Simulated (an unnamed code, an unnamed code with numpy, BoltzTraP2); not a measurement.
# ZnGeP2: deformation potentials from strained cells, part 2 of 2

Wanted: volume and shear deformation potentials of ZnGeP2, with elastic constants from the same runs. The cell was relaxed beforehand at this level; its volume lies 6.1 % under that of the starting entry.

unnamed code; DFT LDA, scalar-relativistic, plane waves, PAW.

So far. Step 5 (Strained cell: uniform, -0.5 %): The pressure is 1.37 GPa.

### 9. Strained cell: along z, -0.5 %

The opposite sign, so that central differences cancel the even orders.

The cell differs from the one that the last finished run ended in (c 5.421 → 5.367 Å).

input.yaml

```yaml
crystal:
  lattice:
    - [3.7692282571, 0.0, 0.0]
    - [0.0, 3.7692282571, 0.0]
    - [0.0, 0.0, 5.3671811735]
  atoms:
    - { symbol: Zn, position: [0.0, 0.0, 0.0] }
    - { symbol: Ge, position: [0.5, 0.5, 0.5] }
    - { symbol: P, position: [0.0, 0.5, 0.2436626306] }
    - { symbol: P, position: [0.5, 0.0, 0.7563373694] }
kpoints:
  mp_grid: { grid: [8, 8, 6] }
hamiltonian:
  xc: lda
scf:
  occupations: { method: gaussian, width: 0.01 }
  n_extra_bands: 8
output:
  forces: true
  stress: true
  eigenvalues: true
  eigenstates:
    kpoints:
      - [0.0, 0.5, 0.5]
      - [0.5, 0.0, 0.5]
      - [0.0, 0.0, 0.0]
      - [0.5, 0.5, 0.0]
      - [0.0, 0.0, 0.0]
  write_potential: true
  volumetric_format: npy
relax:
  adjacent_minimum: "off"
  f_tol: 0.002
  max_steps: 30
```

Started as:

```console
$ dft run input.yaml --threads 2 --pin off --max-ram 5120MiB --backend cpu --events-out ev --progress --plain --runs-dir out
```

Numbers of over 12 decimals in the logs are rounded to 6 here.

The log of the run:

```text
[...]
Crystal: 4 atoms, lattice volume = 76.252 Å³
Basis set: ecut = 420 eV, 1473 PW (Γ)
Bands: 26, of which v1, the nominal top of the filled ones, is band 18 counted from 1 (17 counted from 0)
Symmetry: 8 space group operations
[...]
k-points: 60 of 384 (time reversal used)
[...]
k-point 59: bands = [... 14 lower, 3.2002, 3.7798, 3.7798, 4.3661, 11.1777, 11.9339, 11.9339, 12.8770, ... 4 higher]
--- Relaxed structure (3 steps of the walk, 3 accepted, 0 SCFs on fresh bases) ---
  F+E_penalty+E_count = -8914.66377826 eV   max|allowed force component| = 1.173e-6 eV/Å
  atoms:
    - { symbol: Zn, position: [0, 0, 0] }
    - { symbol: Ge, position: [0.500000, 0.500000, 0.5] }
    - { symbol: P, position: [0, 0.500000, 0.243403] }
    - { symbol: P, position: [0.500000, 0, 0.756597] }
[key lines of the parts left out:]
SCF converged after 4 iterations
Free energy (F): -8914.663778 eV
Fermi energy:    7.958961 eV
P = ⅓ Tr σ = 0.4427 GPa (4.427 kbar)
```

Wall time 20 s (2 threads of Arm Neoverse V1, shared host); peak memory 0.39 GiB.

From the run's Fermi level; bands 1 to 18 are filled. Levels at the listed points:

| k1 | k2 | k3 | band 16 (eV) | band 17 (eV) | band 18 (eV) | band 19 (eV) | band 20 (eV) | band 21 (eV) |
| --- | --- | --- | --- | --- | --- | --- | --- | --- |
| 0 | 0.5 | 0.5 | -1.966 | -1.124 | -0.6483 | 0.0629 | 2.342 | 3.439 |
| 0.5 | 0 | 0.5 | -1.966 | -1.124 | -0.6483 | 0.0629 | 2.342 | 3.439 |
| 0 | 0 | 0 | -0.2376 | -0.0629 | -0.0629 | 0.2443 | 0.6802 | 2.684 |
| 0.5 | 0.5 | 0 | -3.298 | -3.298 | -2.331 | 0.5244 | 1.005 | 1.005 |
| 0 | 0 | 0 | -0.2376 | -0.0629 | -0.0629 | 0.2443 | 0.6802 | 2.684 |

### 10. Deformation potentials

Levels of different cells share no zero. Differences between bands need none; single edges are taken against the potential at the nuclei and a deep semicore band.

This step: DFT LDA, scalar-relativistic, plane waves, PAW (unnamed code with numpy post-processing).

Numbers from this step:

```
modulus for uniform scaling (Voigt)     : 89.2 GPa
conduction volume potential             : -4.229 eV, from the deepest semicore band
valence volume potential                : -1.545 eV, from the deepest semicore band
longitudinal constants                  : 169.9, 169.9, 140.8 GPa, along x, y and z of the run's Cartesian frame, ions relaxed
effective acoustic potentials           : 5.88, 3.74 eV, electrons and holes, as the scattering model takes them: the volume part, with a shear part where a uniaxial potential or b and d were obtained; below cubic symmetry the r.m.s. over the strain directions that were run, each counted once
bulk modulus                            : 89.2 GPa
volume deformation potential of the gap : -2.684 eV, dE_gap/dlnV
pressure coefficient of the gap         : 30.1 meV/GPa
```

Central differences at +-0.005; hydro per unit volume strain; mean over a degenerate set; potential at the nuclei: smooth potential under a Gaussian of 0.2 Å, mean over atoms; neither reference gives absolute potentials. Deformation, by row:

| strain | band | point | kx (Å⁻¹) | ky (Å⁻¹) | kz (Å⁻¹) | dE/d(strain), from the electrostatic potential at the nuclei (eV) | the same from the deepest semicore band (eV) | lowest branch less the mean (eV) | highest branch less the mean (eV) |
| --- | --- | --- | --- | --- | --- | --- | --- | --- | --- |
| hydro | conduction | R | 0 | -0.833 | -0.582 | -4.719 | -4.229 | - | - |
| hydro | conduction | Γ | 0 | 0 | 0 | -4.899 | -4.409 | - | - |
| hydro | conduction | M | -0.833 | -0.833 | 0 | -0.959 | -0.469 | - | - |
| hydro | valence | Γ | 0 | 0 | 0 | -2.035 | -1.545 | 0 | 0 |
| xx | conduction | R | 0 | -0.833 | -0.582 | -11.71 | -11.3 | - | - |
| xx | conduction | R | -0.833 | 0 | -0.582 | 0.43 | 0.834 | - | - |
| xx | conduction | Γ | 0 | 0 | 0 | -6.64 | -6.236 | - | - |
| xx | conduction | M | -0.833 | -0.833 | 0 | -0.16 | 0.244 | - | - |
| xx | valence | Γ | 0 | 0 | 0 | -2.844 | -2.44 | -4.688 | 4.688 |
| zz | conduction | R | 0 | -0.833 | -0.582 | -2.87 | -2.207 | - | - |
| zz | conduction | Γ | 0 | 0 | 0 | -1.319 | -0.656 | - | - |
| zz | conduction | M | -0.833 | -0.833 | 0 | -2.534 | -1.871 | - | - |
| zz | valence | Γ | 0 | 0 | 0 | -0.415 | 0.248 | 0 | 0 |

One per cent more volume, by uniform scaling, moves the gap of 0.11 eV by -27 meV.

### 11. Results

| Item | Value |
| --- | --- |
| modulus for uniform scaling (Voigt) | 89.2 GPa |
| conduction volume potential | -4.229 eV, from the deepest semicore band |
| valence volume potential | -1.545 eV, from the deepest semicore band |
| longitudinal constants | 169.9, 169.9, 140.8 GPa, along x, y and z of the run's Cartesian frame, ions relaxed |
| effective acoustic potentials | 5.88, 3.74 eV, electrons and holes, as the scattering model takes them: the volume part, with a shear part where a uniaxial potential or b and d were obtained; below cubic symmetry the r.m.s. over the strain directions that were run, each counted once |
| bulk modulus | 89.2 GPa |
| volume deformation potential of the gap | -2.684 eV, dE_gap/dlnV |
| pressure coefficient of the gap | 30.1 meV/GPa |

What this shows: The gap changes by -2.68 eV per unit of uniform volume strain, and by 30 meV per GPa of hydrostatic pressure. Uniform shrinking of the cell opens the gap. Differences between bands need no reference. Shifts of a single edge depend on the reference, and neither one used here is absolute. Spin–orbit coupling is left out, which can shift and split bands of the heavier elements.

[Launcher and loader lines and one remark on files are left out of these logs.]

[Logs are printed without paths, hosts, clocks, repeated set-up lines and the standing remarks that a program may print on its own settings, such as how far it seeks lower states.]

[Hosts, paths, dates, database ids (printed as entryN), source tags and the programs' standing remarks are cut or masked in the printed files.]
